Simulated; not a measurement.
# The (111) face of bcc Cs (12-atom slab): surface electronic structure, part 2 of 3

Aim: the bands that angle-resolved photoemission would see on the (111) face of bcc Cs (12-atom slab), and the vacuum level. Spin–orbit coupling is left out of the bands unless a step names it.

DFT, PBEsol, plane-wave PAW, default files, scalar-relativistic.

So far, work function, upper face (eV): step 3 (relaxation) 1.98.

**4. Layer-resolved bands, DOS and potential**

The main run: bands along the zone's path, each state's share in the top and middle regions, the DOS and the planar potential.

Input file input.yaml:

```yaml
crystal:
  lattice:
    - [8.5800336829, 0.0, 0.0]
    - [4.2900168415, 7.4305271347, 0.0]
    - [0.0, 0.0, 32.2653124575]
  atoms:
    - { symbol: Cs, position: [0.0, 0.0, 0.7850275265] }
    - { symbol: Cs, position: [0.3333333333, 0.3333333333, 0.7385007689] }
    - { symbol: Cs, position: [0.6666666667, 0.6666666667, 0.6915382231] }
    - { symbol: Cs, position: [0.0, 0.0, 0.6303452159] }
    - { symbol: Cs, position: [0.3333333333, 0.3333333333, 0.581421436] }
    - { symbol: Cs, position: [0.6666666667, 0.6666666667, 0.527140479] }
    - { symbol: Cs, position: [0.0, 0.0, 0.472859521] }
    - { symbol: Cs, position: [0.3333333333, 0.3333333333, 0.418578564] }
    - { symbol: Cs, position: [0.6666666667, 0.6666666667, 0.3696547841] }
    - { symbol: Cs, position: [0.0, 0.0, 0.3084617769] }
    - { symbol: Cs, position: [0.3333333333, 0.3333333333, 0.2614992311] }
    - { symbol: Cs, position: [0.6666666667, 0.6666666667, 0.2149724735] }
kpoints:
  mp_grid: { grid: [6, 6, 1] }
scf:
  occupations: { method: fermi_dirac, width: 0.05 }
  n_extra_bands: 67
hamiltonian:
  xc: pbesol
  pseudopotentials: { kind: paw }
output:
  forces: true
  write_potential: true
  volumetric_format: []
  efg: { contact_densities: true }
  dos:
    projected: true
    de: 0.05
    e_range: [-30, 12]
    method: { smearing: { sigma: 0.15, scheme: gaussian } }
  eigenstates:
    kpoints:
      - [-0.33333333, 0.33333333, 0.0]
      - [-0.375, 0.3125, 0.0]
      - [-0.41666667, 0.29166667, 0.0]
      - [-0.45833333, 0.27083333, 0.0]
      - [0.5, 0.25, 0.0]
      - [0.45833333, 0.22916667, 0.0]
      # [... 30 more points ...]
      - [-0.375, 0.25, 0.0]
      - [-0.35416667, 0.29166667, 0.0]
    e_range: [-8.0, 4.0]
    unfold:
      supercell_matrix: [[1, 0, 0], [0, 1, 0], [0, 0, 1]]
      layers:
        axis: 3
        edges: [0.091001, 0.28498, 0.429991, 0.570009, 0.715019, 0.908998]
```

The run is started by

```
$ dft run input.yaml --threads 4 --pin off --max-ram 12288MiB --backend cpu --events-out ev --progress --plain --runs-dir out
```

Numbers of over 12 decimals in the logs are rounded to 6 here.

The program printed:

```text
[...]
Cs: output.efg is read without spin–orbit coupling, which moves field gradients at and beside such atoms by some per cent and up to a factor of two; PAW files take it under magnetization.noncollinear and magnetization.spin_orbit
[...]
Crystal: 12 atoms, lattice volume = 2057.048 Å³
Basis set: ecut = 420 eV, 40169 PW (Γ), exchange–correlation on 120×120×432 points (8 copies of the dense FFT grid, shifted against one another)
Bands: 121, of which v1, the nominal top of the filled ones, is band 54 counted from 1 (53 counted from 0)
Symmetry: 12 space group operations
[...]
k-points: 7 of 36
[...]
SCF iter   1: F=—  HF=-67028.928077 eV  |F-HF|=—  |Δ(HF+E_count)|=         —  Δρ=1.09e-3  dr2=2.18e0  ethr=1.77e-3  ⟨swp⟩=9.9  Hψ=5720  notcnv=0  defer=187
[...]
SCF iter   8: F=-67028.843380 eV  HF=-67028.843380 eV  |F-HF|=1.73e-8  |Δ(HF+E_count)|=   9.40e-8  Δρ=7.18e-7  dr2=3.78e-8  ethr=9.26e-11  ⟨swp⟩=26.9  Hψ=8734  notcnv=0
SCF 1 converged in 8 iterations: F = -67028.843380 eV  dr2 = 3.78e-8
[...]
SCF converged after 8 iterations
Free energy (F): -67028.843380 eV
[...]
Internal energy: -67028.706507 eV  (E = F + TS)
E sigma→0 (E₀):  -67028.774943 eV
Entropy (-TS):   -0.136872 eV (-11.406 meV/atom)
Fermi energy:    0.843844 eV
[...]
--- Forces (eV/Å), atoms counted from 1 ---
  atom   1  Cs    -0.00000000    -0.00000000     0.01241393
  atom   2  Cs    -0.00000000     0.00000000     0.00519775
  atom   3  Cs     0.00000000     0.00000000     0.00060532
  atom   4  Cs    -0.00000000    -0.00000000    -0.01021506
  atom   5  Cs     0.00000000    -0.00000000    -0.02277204
  atom   6  Cs     0.00000000     0.00000000     0.02513514
  atom   7  Cs    -0.00000000    -0.00000000    -0.02513514
  atom   8  Cs    -0.00000000     0.00000000     0.02277204
  atom   9  Cs     0.00000000     0.00000000     0.01021506
  atom  10  Cs    -0.00000000    -0.00000000    -0.00060532
  atom  11  Cs     0.00000000     0.00000000    -0.00519775
  atom  12  Cs     0.00000000     0.00000000    -0.01241393
  max |Σ_I F_I| component: 3.47e-18 eV/Å
--- PAW observables at the nuclei: V_zz in 10²¹ V/m², potentials from the cell's mean, atoms counted from 1 ---
  atom   1  Cs V_zz =    +1.095904   η = 0.0000   by run symmetry: allowed
            electrostatic potential = -9365.339723 V   contact ρ = 1898016.120187 e/Å³
  atom   2  Cs V_zz =    +1.643089   η = 0.0000   by run symmetry: allowed
            electrostatic potential = -9365.608769 V   contact ρ = 1898017.759679 e/Å³
  atom   3  Cs V_zz =    +0.320516   η = 0.0000   by run symmetry: allowed
            electrostatic potential = -9365.712226 V   contact ρ = 1898011.387670 e/Å³
  atom   4  Cs V_zz =    +0.025661   η = 0.0000   by run symmetry: allowed
            electrostatic potential = -9365.757051 V   contact ρ = 1898012.220908 e/Å³
  atom   5  Cs V_zz =    +0.640860   η = 0.0000   by run symmetry: allowed
            electrostatic potential = -9365.752340 V   contact ρ = 1898015.450532 e/Å³
  atom   6  Cs V_zz =    +0.101850   η = 0.0000   by run symmetry: allowed
            electrostatic potential = -9365.745604 V   contact ρ = 1898013.162236 e/Å³
  atom   7  Cs V_zz =    +0.101850   η = 0.0000   by run symmetry: allowed
            electrostatic potential = -9365.745604 V   contact ρ = 1898013.162236 e/Å³
  atom   8  Cs V_zz =    +0.640860   η = 0.0000   by run symmetry: allowed
            electrostatic potential = -9365.752340 V   contact ρ = 1898015.450532 e/Å³
  atom   9  Cs V_zz =    +0.025661   η = 0.0000   by run symmetry: allowed
            electrostatic potential = -9365.757051 V   contact ρ = 1898012.220908 e/Å³
  atom  10  Cs V_zz =    +0.320516   η = 0.0000   by run symmetry: allowed
            electrostatic potential = -9365.712226 V   contact ρ = 1898011.387670 e/Å³
  atom  11  Cs V_zz =    +1.643089   η = 0.0000   by run symmetry: allowed
            electrostatic potential = -9365.608769 V   contact ρ = 1898017.759679 e/Å³
  atom  12  Cs V_zz =    +1.095904   η = 0.0000   by run symmetry: allowed
            electrostatic potential = -9365.339723 V   contact ρ = 1898016.120187 e/Å³
--- Band table (eV; the first three rows and the last of 7) ---
  k-point 0: bands = [... 50 lower, -0.1963, 0.3208, 0.8945, 1.4031, 1.4789, 1.4789, 1.5425, 1.5425, ... 63 higher]
  k-point 1: bands = [... 50 lower, -0.1054, 0.3932, 0.9325, 1.1994, 1.3021, 1.3479, 1.3821, 1.4583, ... 63 higher]
  k-point 2: bands = [... 50 lower, 0.1563, 0.5908, 0.6193, 0.7851, 0.9775, 1.0346, 1.0798, 1.2662, ... 63 higher]
  k-point 6: bands = [... 50 lower, 0.2745, 0.4661, 0.4795, 0.4795, 0.7798, 0.7849, 0.7849, 1.0802, ... 63 higher]
```

Run time: 4.1 min. Hardware: 4 threads of AMD EPYC 7R13 (Zen 3), shared host; peak memory 8.3 GiB.

This step gave:

```yaml
free_energy: -67028.8434 eV
energy_at_zero_smearing: -67028.7749 eV
smearing_term_ts: 0.1369 eV
fermi_energy: 0.8438 eV
zero_of_energy: Fermi level
share_of_occupied_states_in_no_projected_shell: 0.0039 of the occupied states in the window
dos_at_the_fermi_level: 16.29 states/eV/cell
work_function_upper_face: 1.971 eV
work_function_lower_face: 1.971 eV
```

A(k,E), total over k along the path and E. Zero: Fermi level.

Values in eV⁻¹, 12 rows by 16 columns, each cell a mean:
```
14.2 14.8 14.4 15.9 17.2 16.1 16.5 16.5 16.8 16.4 14.4 12.8 12.7 13.4 14.5 14.1
21.7 20.1 19.0 16.0 14.2 13.3 12.2 12.5 13.9 15.5 17.9 19.0 19.5 19.7 20.4 21.5
 9.2 11.1 12.7 14.8 17.9 20.0 20.2 20.0 18.7 16.3 14.1 12.8 12.2 11.5 10.4  9.1
10.4  9.6  7.8  6.5  4.0  2.7  2.5  2.5  2.9  4.9  6.6  7.3  7.2  7.7  8.9 10.7
 2.2  2.6  3.0  3.2  2.7  2.4  2.4  2.5  2.4  3.0  3.1  3.3  3.8  3.6  2.7  2.2
 0.1  0.1  0.2  0.3  0.9  1.3  1.4  1.4  1.2  0.6  0.2  0.2  0.1  0.1  0.1  0.1
 0.1  0.1  0.1  0.1  0.1  0.1  0.1  0.1  0.1  0.1  0.1  0.1  0.1  0.1  0.1  0.1
 0.0  0.0  0.0  0.0  0.0  0.0  0.0  0.0  0.0  0.0  0.0  0.0  0.0  0.0  0.0  0.0
 0.0  0.0  0.0  0.0  0.0  0.0  0.0  0.0  0.0  0.0  0.0  0.0  0.0  0.0  0.0  0.0
 0.0  0.0  0.0  0.0  0.0  0.0  0.0  0.0  0.0  0.0  0.0  0.0  0.0  0.0  0.0  0.0
 0.0  0.0  0.0  0.0  0.0  0.0  0.0  0.0  0.0  0.0  0.0  0.0  0.0  0.0  0.0  0.0
 0.0  0.0  0.0  0.0  0.0  0.0  0.0  0.0  0.0  0.0  0.0  0.0  0.0  0.0  0.0  0.0
```
Columns: k along the path (Å⁻¹) from 0 to 1.16; rows upwards: E (eV) from -7.7 to 2.97.

A(k,E), top over k along the path and E. Zero: Fermi level.

Values in eV⁻¹, 12 rows by 16 columns, each cell a mean:
```
2.84 3.01 2.89 3.09 3.35 3.31 3.70 3.54 3.33 3.18 2.83 2.56 2.57 2.73 2.92 2.82
4.25 4.03 3.98 3.55 3.36 3.25 3.08 3.14 3.34 3.58 3.92 4.02 4.07 4.10 4.12 4.23
2.00 2.26 2.46 2.74 3.06 3.15 3.07 3.06 2.99 2.87 2.59 2.40 2.32 2.24 2.13 1.99
1.87 1.65 1.25 0.99 0.65 0.54 0.50 0.52 0.55 0.78 1.03 1.27 1.34 1.44 1.63 1.93
0.23 0.35 0.47 0.55 0.53 0.52 0.53 0.54 0.51 0.55 0.53 0.45 0.46 0.43 0.29 0.21
0.02 0.02 0.03 0.04 0.09 0.13 0.16 0.15 0.12 0.06 0.03 0.03 0.02 0.02 0.02 0.02
0.01 0.01 0.01 0.01 0.01 0.01 0.01 0.01 0.01 0.01 0.01 0.01 0.01 0.01 0.01 0.01
0.01 0.01 0.01 0.01 0.01 0.01 0.01 0.01 0.01 0.01 0.01 0.01 0.01 0.01 0.01 0.01
0.01 0.01 0.01 0.01 0.01 0.01 0.01 0.01 0.01 0.01 0.01 0.01 0.01 0.01 0.01 0.01
0.00 0.00 0.00 0.00 0.00 0.00 0.00 0.00 0.00 0.00 0.00 0.00 0.00 0.00 0.00 0.00
0.00 0.00 0.00 0.00 0.00 0.00 0.00 0.00 0.00 0.00 0.00 0.00 0.00 0.00 0.00 0.00
0.00 0.00 0.00 0.00 0.00 0.00 0.00 0.00 0.00 0.00 0.00 0.00 0.00 0.00 0.00 0.00
```
Columns: k along the path (Å⁻¹) from 0 to 1.16; rows upwards: E (eV) from -7.7 to 2.97.

A(k,E), middle over k along the path and E. Zero: Fermi level.

Values in eV⁻¹, 12 rows by 16 columns, each cell a mean:
```
2.0 2.1 2.2 2.7 3.1 2.9 2.9 3.0 3.1 2.9 2.4 2.0 1.8 1.9 2.1 2.0
4.1 3.8 3.4 2.7 2.2 1.9 1.7 1.7 2.1 2.5 3.2 3.5 3.6 3.6 3.8 4.1
1.6 2.1 2.6 3.1 3.7 4.4 4.5 4.5 4.1 3.4 2.9 2.6 2.5 2.3 2.0 1.6
2.2 2.1 1.7 1.3 0.8 0.5 0.4 0.5 0.5 1.0 1.5 1.6 1.5 1.6 1.8 2.2
0.6 0.5 0.6 0.7 0.5 0.5 0.4 0.5 0.4 0.6 0.7 0.7 0.9 0.8 0.7 0.6
0.0 0.0 0.0 0.1 0.3 0.4 0.4 0.4 0.3 0.2 0.1 0.0 0.0 0.0 0.0 0.0
0.0 0.0 0.0 0.0 0.0 0.0 0.0 0.0 0.0 0.0 0.0 0.0 0.0 0.0 0.0 0.0
0.0 0.0 0.0 0.0 0.0 0.0 0.0 0.0 0.0 0.0 0.0 0.0 0.0 0.0 0.0 0.0
0.0 0.0 0.0 0.0 0.0 0.0 0.0 0.0 0.0 0.0 0.0 0.0 0.0 0.0 0.0 0.0
0.0 0.0 0.0 0.0 0.0 0.0 0.0 0.0 0.0 0.0 0.0 0.0 0.0 0.0 0.0 0.0
0.0 0.0 0.0 0.0 0.0 0.0 0.0 0.0 0.0 0.0 0.0 0.0 0.0 0.0 0.0 0.0
0.0 0.0 0.0 0.0 0.0 0.0 0.0 0.0 0.0 0.0 0.0 0.0 0.0 0.0 0.0 0.0
```
Columns: k along the path (Å⁻¹) from 0 to 1.16; rows upwards: E (eV) from -7.7 to 2.97.

Peaks of A(k,E) at the labelled points: for each region the eleven nearest the zero at most, each over 6 % of that point's highest, and the highest may be left out; weight and spread sum the levels within three half widths or 0.3 eV, so near peaks share levels. Peaks of the spectral function, the first 40 of 99 rows:

| point | weight on | E (eV) | A (1/eV) | weight near the peak | rms spread of levels (eV) |
| --- | --- | --- | --- | --- | --- |
| K | total | -0.56 | 19.91 | 6 | 0.101 |
| K | total | -0.36 | 20.15 | 7 | 0.17 |
| K | total | -0.06 | 20.48 | 4 | 0.129 |
| K | total | 0.26 | 18.84 | 3 | 0.015 |
| K | total | 0.7 | 14.48 | 3 | 0.101 |
| K | total | 0.92 | 11.21 | 7 | 0.176 |
| K | total | 1.04 | 22.73 | 8 | 0.14 |
| K | total | 1.36 | 30.68 | 9 | 0.1 |
| K | total | 1.52 | 19.24 | 17 | 0.204 |
| K | total | 1.72 | 37.38 | 13 | 0.105 |
| K | total | 1.8 | 43.94 | 14 | 0.128 |
| K | top | -0.56 | 1.631 | 0.749 | 0.092 |
| K | top | -0.36 | 3.495 | 0.991 | 0.175 |
| K | top | -0.06 | 4.502 | 0.84 | 0.119 |
| K | top | 0.26 | 3.667 | 0.577 | 0.014 |
| K | top | 0.7 | 4.406 | 0.87 | 0.095 |
| K | top | 0.92 | 2.438 | 1.694 | 0.19 |
| K | top | 1.04 | 4.294 | 1.418 | 0.139 |
| K | top | 1.36 | 4.449 | 1.719 | 0.118 |
| K | top | 1.52 | 5.675 | 2.869 | 0.179 |
| K | top | 1.72 | 6.979 | 2.695 | 0.125 |
| K | top | 1.82 | 7.339 | 2.269 | 0.105 |
| K | middle | -0.58 | 6.229 | 1.151 | 0.071 |
| K | middle | -0.38 | 1.567 | 1.151 | 0.071 |
| K | middle | -0.06 | 6.008 | 1.124 | 0.116 |
| K | middle | 0.26 | 3.449 | 0.548 | 0.015 |
| K | middle | 0.7 | 1.288 | 0.323 | 0.107 |
| K | middle | 1.04 | 4.329 | 1.847 | 0.133 |
| K | middle | 1.28 | 7.243 | 2.423 | 0.132 |
| K | middle | 1.34 | 6.668 | 1.931 | 0.086 |
| K | middle | 1.8 | 11.19 | 2.514 | 0.083 |
| K | middle | 2.18 | 2.015 | 0.316 | 0.06 |
| K | middle | 2.5 | 3.704 | 0.947 | 0.08 |
| Γ | total | -1.66 | 6.806 | 2 | 0.115 |
| Γ | total | -1.44 | 6.722 | 2 | 0.115 |
| Γ | total | -1.04 | 6.728 | 1 | 0 |
| Γ | total | -0.52 | 6.732 | 1 | 0 |
| Γ | total | 0.06 | 6.895 | 1 | 0 |
| Γ | total | 0.7 | 24.35 | 14 | 0.128 |
| Γ | total | 0.9 | 40.47 | 17 | 0.152 |

The DOS has structure finer than the step of the table below, so its rows give means over 1 eV, whole bins alone (the curve runs from -26.2 to 3.42 eV). Peaks (eV: height): total -23.9: 62.2, -10.7: 170; Cs 5p -10.7: 169; Cs 6s 0.1: 15.1; Cs 6p* 1.7: 42.3; Cs 5s -23.9: 61.9.

* holds the states left over by the projection beside any projected weight of its own. The DOS by E, zero at the Fermi level; means over each step; values in states/eV/cell:

| E (eV) | total | Cs 5p | Cs 6s | Cs 6p* | Cs 5s |
| --- | --- | --- | --- | --- | --- |
| -25 | 0.0447 | 0 | 1.3e-4 | 0 | 0.0446 |
| -24 | 23.9 | 5.8e-4 | 0.0996 | 0 | 23.8 |
| -23 | 0.0832 | 0 | 3.8e-4 | 0 | 0.0828 |
| -22 | 0 | 0 | 0 | 0 | 0 |
| -21 | 0 | 0 | 0 | 0 | 0 |
| -20 | 0 | 0 | 0 | 0 | 0 |
| -19 | 0 | 0 | 0 | 0 | 0 |
| -18 | 0 | 0 | 0 | 0 | 0 |
| -17 | 0 | 0 | 0 | 0 | 0 |
| -16 | 0 | 0 | 0 | 0 | 0 |
| -15 | 0 | 0 | 0 | 0 | 0 |
| -14 | 0 | 0 | 0 | 0 | 0 |
| -13 | 0 | 0 | 0 | 0 | 0 |
| -12 | 0 | 0 | 0 | 0 | 0 |
| -11 | 61.6 | 61.4 | 0.256 | 0.00484 | 0 |
| -10 | 10.4 | 10.4 | 0.0333 | 6.0e-4 | 0 |
| -9 | 0 | 0 | 0 | 0 | 0 |
| -8 | 0 | 0 | 0 | 0 | 0 |
| -7 | 0 | 0 | 0 | 0 | 0 |
| -6 | 0 | 0 | 0 | 0 | 0 |
| -5 | 0 | 0 | 0 | 0 | 0 |
| -4 | 0 | 0 | 0 | 0 | 0 |
| -3 | 0 | 0 | 0 | 0 | 0 |
| -2 | 0.368 | 0 | 0.364 | 0.00409 | 0 |
| -1 | 5.70 | 0 | 5.53 | 0.173 | 0 |
| 0 | 14.3 | 0 | 12.0 | 2.30 | 0 |
| 1 | 32.8 | 0 | 2.65 | 30.1 | 0 |
| 2 | 32.7 | 0 | 0.990 | 31.7 | 0 |

Sums over each group's atoms; a table of it gives point samples, which can step over narrow peaks. DOS of the group against E, zero at the Fermi level; 7 of 15 lines; values in states/eV:

| E (eV) | other layers: Cs 5p | middle: Cs 5p | other layers: Cs 6s | layer 1: Cs 5p | layer 3: Cs 5p | layer 2: Cs 5p | middle: Cs 6s |
| --- | --- | --- | --- | --- | --- | --- | --- |
| -25 | 0 | 0 | 0 | 0 | 0 | 0 | 0 |
| -24 | 4.6e-4 | 1.3e-4 | 0.0968 | 6.6e-5 | 5.5e-5 | 1.1e-4 | 0.0258 |
| -23 | 0 | 0 | 0 | 0 | 0 | 0 | 0 |
| -22 | 0 | 0 | 0 | 0 | 0 | 0 | 0 |
| -21 | 0 | 0 | 0 | 0 | 0 | 0 | 0 |
| -20 | 0 | 0 | 0 | 0 | 0 | 0 | 0 |
| -19 | 0 | 0 | 0 | 0 | 0 | 0 | 0 |
| -18 | 0 | 0 | 0 | 0 | 0 | 0 | 0 |
| -17 | 0 | 0 | 0 | 0 | 0 | 0 | 0 |
| -16 | 0 | 0 | 0 | 0 | 0 | 0 | 0 |
| -15 | 0 | 0 | 0 | 0 | 0 | 0 | 0 |
| -14 | 0 | 0 | 0 | 0 | 0 | 0 | 0 |
| -13 | 0 | 0 | 0 | 0 | 0 | 0 | 0 |
| -12 | 0 | 0 | 0 | 0 | 0 | 0 | 0 |
| -11 | 22.0 | 1.74 | 0.0995 | 16.0 | 1.35 | 7.42 | 0.00785 |
| -10 | 0.0228 | 0 | 4.0e-5 | 0 | 0 | 0 | 1.6e-5 |
| -9 | 0 | 0 | 0 | 0 | 0 | 0 | 0 |
| -8 | 0 | 0 | 0 | 0 | 0 | 0 | 0 |
| -7 | 0 | 0 | 0 | 0 | 0 | 0 | 0 |
| -6 | 0 | 0 | 0 | 0 | 0 | 0 | 0 |
| -5 | 0 | 0 | 0 | 0 | 0 | 0 | 0 |
| -4 | 0 | 0 | 0 | 0 | 0 | 0 | 0 |
| -3 | 0 | 0 | 0 | 0 | 0 | 0 | 0 |
| -2 | 0 | 0 | 0.00962 | 0 | 0 | 0 | 0.00417 |
| -1 | 0 | 0 | 3.27 | 0 | 0 | 0 | 0.965 |
| 0 | 0 | 0 | 8.05 | 0 | 0 | 0 | 2.40 |
| 1 | 0 | 0 | 0.852 | 0 | 0 | 0 | 0.207 |
| 2 | 0 | 0 | 0.563 | 0 | 0 | 0 | 0.149 |
| 3 | 0 | 0 | 0.588 | 0 | 0 | 0 | 0.194 |

(Part 2 of 3 ends here.)

[Logs are printed without paths, hosts, clocks, repeated set-up lines and the standing remarks that a program may print on its own settings, such as how far it seeks lower states.]

[Hosts, paths, dates, database ids (printed as entryN), source tags and the programs' standing remarks are cut or masked in the printed files.]

[Maps of the electrostatic potential energy from the program leave out the sawtooth potential of an applied field or a dipole correction, so their vacuum need not be flat; work functions include it.]
